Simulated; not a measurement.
# Charge state 0 of Li_Si in SiC (F-43m), part 2 of 2

Aim: the structure, spin and electronic states of Li_Si in SiC (F-43m) with charge 0. The model is a cell of 54 host atoms with 1 Si taken out and 1 Li put in.

Plane-wave PAW DFT, r2SCAN; relaxation and single points of a defect supercell.

So far, integral of the absolute spin density (μB): step 2 (relaxation, r2SCAN) 2.75.

### Step 3. Single point

Level of this step: plane-wave PAW DFT, r2SCAN; single point of a neutral defect supercell on the structure relaxed with r2SCAN; PAW set soft_1.

This run also reports how far each state near the gap is spread, and the spin density at the nuclei.

The input, q0_M1.point/input.yaml:

```yaml
crystal:
  checkpoint: "../q0_M1.relax.run"
  host: checkpoint
basis:
  ecutwfc: 500
  xc_grid: 2
hamiltonian:
  xc: r2scan
  pseudopotentials: { kind: paw, paw: { folder: soft_1 } }
kpoints:
  mp_grid: { grid: [2, 2, 2], shift: [0.5, 0.5, 0.5] }
magnetization:
  spin_polarized: true
  initial_magnetization: 1
  spin_locking: { lock_magnetization: hard }
scf:
  occupations: { method: fixed }
  max_iter: 100
output:
  forces: true
  eigenvalues: true
  charged_corrections:
    epsilon: 7.06
    static_epsilon: 10.43
    defect_position: [0.333333, 0.666667, 0.666667]
  eigenstates: { localisation: true }
  populations: true
  efg: {}
checkpoint:
  read: "../q0_M1.relax.run"
  write: "../q0_M1.point.run"
  compress: false
  write_wavefunctions: false
  write_every: 100000
```

Launch:

```sh
dft run input.yaml --threads 4 --pin off --max-ram 7536MiB --backend cpu --events-out ev --progress --plain --runs-dir out
```

Numbers of over 12 decimals in the logs are rounded to 6 here.

Output:

```text
[...]
crystal.checkpoint: the structure is that of <dir>, a `relax` run, at its step 6: its result, under r2scan at a charge of 0 e; 54 atoms read, 0 with a starting moment; crystal.structure_sha256 for this input is
[...]
Crystal: 54 atoms, lattice volume = 558.142 Å³
Basis set: ecut = 500 eV, 14163 PW (Γ), exchange–correlation on 144×144×144 points (8 copies of the dense FFT grid, shifted against one another)
Bands: 162, of which v1, the nominal top of the filled ones, is band 108 counted from 1 (107 counted from 0)
Symmetry: 1 space group operations
[...]
k-points: 4 of 8 (time reversal used)
[...]
Stability of the state it starts from, as read at its close in the collinear treatment: not read, because the mixer in use, unlike msr1, does not test its closes by its own steps (another_mixer); its run was given moments
Starting moments: Σ|m| = 1 μB on 54 of 54 sites; this step starts from the density that it was given
[...]
SCF iter   1: F=—  HF=-23626.531851 eV  |F-HF|=—  |Δ(HF+E_count)|=         —  Δρ=1.42e-6 (↑1.37e-6 ↓1.42e-6)  dr2=3.69e-8  dr2_τ=2.06e-10  dr2_m=2.62e-10  M=1.000 μB ∫|m|=2.739 μB  β_m=1.20  ethr=5.43e-11  ⟨swp⟩=3.4  Hψ=3045  notcnv=0
[...]
SCF iter   2: F=-23626.531851 eV  HF=-23626.531851 eV  |F-HF|=7.79e-9  |Δ(HF+E_count)|=   7.31e-9  Δρ=1.07e-6 (↑1.05e-6 ↓1.07e-6)  dr2=2.19e-8  dr2_τ=1.05e-10  dr2_m=9.62e-11  M=1.000 μB ∫|m|=2.739 μB  ethr=1.72e-11  ⟨swp⟩=3.0  Hψ=2420  notcnv=0
SCF 1 converged in 2 iterations: F = -23626.531851 eV  dr2 = 2.19e-8
[...]
this state was not tested for a lower state beside it, because the mixer in use, unlike msr1, does not test its closes by its own steps (another_mixer; see scf.mixing.algorithm and scf.lower_state_search)
SCF converged after 2 iterations
Magnetization: 1.0000 μB (108.0000 up, 107.0000 down)
Absolute magnetization: 2.7457 μB (∫|ρ↑−ρ↓|, with the PAW one-centre terms)
[...]
Per-site moments (μB) at R_I (Å): [(1.3708743913978668e-5, 0.778169), (-0.00242926, 0.778412), (-2.402074247476992e-5, 0.778187), [... 51 left out ...]
Free energy (F): -23626.531851 eV
[...]
Internal energy: -23626.531851 eV  (E = F + TS)
E sigma→0 (E₀):  -23626.531851 eV
Fermi energy:    9.443136 (↑ 9.290801, ↓ 9.443136) eV
[...]
--- Forces (eV/Å), atoms counted from 1 ---
  atom   1  Si     0.00195981    -0.00075893    -0.00111558
  atom   2  C      0.00025361     0.00101389    -0.00012358
  [... 15 atoms left out ...]
  atom  18  C      0.00061660    -0.00250259     0.00264397
  [... 6 atoms left out ...]
  atom  25  Si     0.00562788     0.00396792    -0.00142664
  [... 3 atoms left out ...]
  atom  29  Si    -0.00598683    -0.00456967    -0.00188920
  atom  30  C     -0.00167368    -0.00023604    -0.00354931
  atom  31  Si    -0.00049088     0.00029961     0.00056730
  [... 2 atoms left out ...]
  atom  34  C      0.00415713    -0.00186317    -0.00248796
  atom  35  Li    -0.00762932     0.00730351     0.00321172
  atom  36  C      0.00049978    -0.00559055    -0.00194631
  [... 10 atoms left out ...]
  atom  47  Si    -0.00480267     0.00376942     0.00479671
  [... 3 atoms left out ...]
  atom  51  Si    -0.00094228    -0.00165486     0.00231563
  [... 3 atoms left out ...]
  max |Σ_I F_I| component: 5.14e-3 eV/Å
--- PAW observables at the nuclei: V_zz in 10²¹ V/m², potentials from the cell's mean, atoms counted from 1 ---
  [... 34 lines on atoms farther from the defect left out ...]
  atom  18  C  V_zz =    +3.431356   η = 0.0011   by run symmetry: allowed
            electrostatic potential = -417.984343 V   contact ρ = 866.980288 e/Å³   contact ρ_s (e/Å³): all electrons -0.481121, valence -0.886648
  [... 12 lines on atoms farther from the defect left out ...]
  atom  25  Si V_zz =    -1.265278   η = 0.1536   by run symmetry: allowed
[...]
atom  29  Si V_zz =    -1.203498   η = 0.3731   by run symmetry: allowed
[...]
atom  30  C  V_zz =    +2.007490   η = 0.0253   by run symmetry: allowed
[...]
atom  31  Si V_zz =    -1.336601   η = 0.3730   by run symmetry: allowed
[...]
atom  34  C  V_zz =    +2.026541   η = 0.0238   by run symmetry: allowed
[...]
atom  35  Li V_zz =    +0.076838   η = 0.1825   by run symmetry: allowed
[...]
atom  36  C  V_zz =    +1.892595   η = 0.0013   by run symmetry: allowed
[...]
atom  47  Si V_zz =    -1.340358   η = 0.5008   by run symmetry: allowed
[...]
atom  51  Si V_zz =    -1.334192   η = 0.5134   by run symmetry: allowed
[...]
--- Band table (eV; the first three rows and the last of 8) ---
[...]
[... further k-points left out ...]
--- Löwdin populations: 54 sites ---
  site symbol       q [e]    m [muB]
     0     Si      2.9449     0.0002
     1      C      4.9674    -0.0037
  [... 15 atoms left out ...]
    17      C      4.8540    -0.6423
  [... 6 atoms left out ...]
    24     Si      2.9498    -0.0201
  [... 3 atoms left out ...]
    28     Si      2.9505    -0.0197
    29      C      4.9428     0.4961
    30     Si      2.9499    -0.0177
  [... 2 atoms left out ...]
    33      C      4.9414     0.5000
    34     Li      2.2839    -0.0025
    35      C      4.9522     0.4574
  [... 10 atoms left out ...]
    46     Si      2.9507    -0.0238
  [... 3 atoms left out ...]
    50     Si      2.9507    -0.0240
  [... 3 atoms left out ...]
  spilling = 0.010254 (of n_electrons = 215.000000)
```

Run time: 47 s. Hardware: 4 threads of Intel Xeon Platinum 8259CL at 2.50GHz (Skylake/Cascade Lake), shared host; peak memory 2.8 GiB.

From eigenstates.tsv, first k-point; energies on the run's zero. The participation number counts the atoms that a state is spread over, of 54; bands count from 0.

| spin | band | energy (eV) | occupation | participation | largest share on | share |
| --- | --- | --- | --- | --- | --- | --- |
| down | 101 | 8.270 | 1.00 | 35.8 | C10 | 0.05 |
| down | 102 | 8.402 | 1.00 | 35.0 | C28 | 0.06 |
| down | 103 | 8.424 | 1.00 | 35.6 | C36 | 0.05 |
| down | 104 | 8.826 | 1.00 | 34.2 | C26 | 0.05 |
| down | 105 | 8.861 | 1.00 | 34.8 | C38 | 0.05 |
| down | 106 | 9.443 | 1.00 | 11.8 | C18 | 0.19 |
| down | 107 | 10.045 | 0.00 | 8.2 | C36 | 0.28 |
| down | 108 | 10.377 | 0.00 | 6.3 | C34 | 0.27 |
| down | 109 | 12.097 | 0.00 | 48.6 | Si9 | 0.03 |
| down | 110 | 12.113 | 0.00 | 48.5 | Si9 | 0.03 |
| down | 111 | 12.119 | 0.00 | 48.9 | Si9 | 0.03 |
| up | 102 | 8.357 | 1.00 | 34.2 | C12 | 0.05 |
| up | 103 | 8.384 | 1.00 | 36.2 | C28 | 0.05 |
| up | 104 | 8.745 | 1.00 | 30.9 | C10 | 0.06 |
| up | 105 | 8.825 | 1.00 | 34.4 | C36 | 0.07 |
| up | 106 | 8.974 | 1.00 | 10.5 | C36 | 0.26 |
| up | 107 | 9.291 | 1.00 | 11.7 | C30 | 0.18 |
| up | 108 | 10.302 | 0.00 | 4.5 | C18 | 0.45 |
| up | 109 | 12.070 | 0.00 | 48.9 | Si41 | 0.03 |
| up | 110 | 12.105 | 0.00 | 48.4 | Si9 | 0.03 |
| up | 111 | 12.111 | 0.00 | 48.6 | Si9 | 0.03 |
| up | 112 | 12.850 | 0.00 | 44.8 | Si17 | 0.04 |

Under r2SCAN at the first k-point of a 2×2×2 shifted mesh, the highest filled state is spin down, spread over 12 of 54 atoms, and the lowest empty one, 0.60 eV above it, is spin down, spread over 8 of 54 atoms.

Löwdin populations of the atoms near the centre, and their excess over far atoms of the same element, which can also hold differences between inequivalent host sites (the log counts sites from 0):

```
atom  distance from the centre (Å)  electrons  excess
Li35                          0.01      2.284       -
 C30                          2.06      4.943  -0.015
 C36                          2.07      4.952  -0.006
 C34                          2.07      4.941  -0.016
 C18                          2.11      4.854  -0.104
Si47                          3.07      2.951   0.005
Si29                          3.07      2.951   0.005
Si31                          3.08      2.950   0.005
```

The largest moments in the atoms' spheres: C18 -0.32, C34 0.26, C30 0.26, C36 0.24, C32 0.07, C24 0.07 μB.

From the caveats of place-levels on the r2SCAN run of this state at a 2×2×2 shifted mesh, each cut to its opening words:

- charge 0 (1 μB): flagged: stability check not made

### Step 4. Summary of results

```
charge                                                                 : 0
total moment                                                           : 1.00 μB, locked in the input
energy over the lowest state of this charge, uncorrected               : 0.04 eV
energy gained in the first finished relaxation of this state as set up : 2.75 eV, from the randomly displaced start
largest displacement from the ideal sites                              : 0.22 Å
neighbours of Li35                                                     : C 2.07, C 2.07, C 2.07, C 2.11, Si 3.07, Si 3.07, Si 3.07, Si 3.07, Si 3.08, Si 3.08, Si 3.08, Si 3.08, Si 3.08, Si 3.09 Å
move of Li35 off its site                                              : 0.01 Å
highest filled state at the first k-point                              : spin down, spread over 12 of 54 atoms
lowest empty state at the first k-point                                : 0.60 eV above it, spin down, spread over 8 of 54 atoms
largest moment in an atom's sphere                                     : -0.32 μB on C18
```

What this shows: At charge 0 the cell relaxes by 2.75 eV from its start (a figure that depends in part on that start) in its first finished relaxation; after the last one (r2SCAN) atoms stand up to 0.22 Å from the ideal sites; at the first k-point the highest filled state is spread over 12 of 54 atoms and the lowest empty one lies 0.60 eV above it. place-levels (r2SCAN) holds charge 0 at 3 μB (lowest) and 1 μB (0.04 eV over the lowest), and puts (+1/0) at 0.02 eV and (0/−1) at 0.79 eV above the valence top, with a gap of 1.71 eV. Another run of this charge, with another spin or start, lies 0.04 eV lower under r2SCAN at a 2×2×2 shifted mesh, a margin that sampling or further relaxation can turn. The energy fell by 2.753 eV from the randomly displaced start; against the sites as typed, C18 ends farthest off, by 0.22 Å, once the mean shift is taken out. Keep in mind: r2SCAN makes the gap too small and tends to spread out bound carriers.

[Logs are printed without paths, hosts, clocks, repeated set-up lines and the standing remarks that a program may print on its own settings, such as how far it seeks lower states.]

[Hosts, paths, dates, database ids (printed as entryN), source tags and the programs' standing remarks are cut or masked in the printed files.]

[A defect's name tells the site on which it was built; relaxed atoms can leave that site.]

[For some hosts the program warned that the k-mesh of the response run may be too coarse for force constants and the static dielectric constant; such warnings are not shown here.]
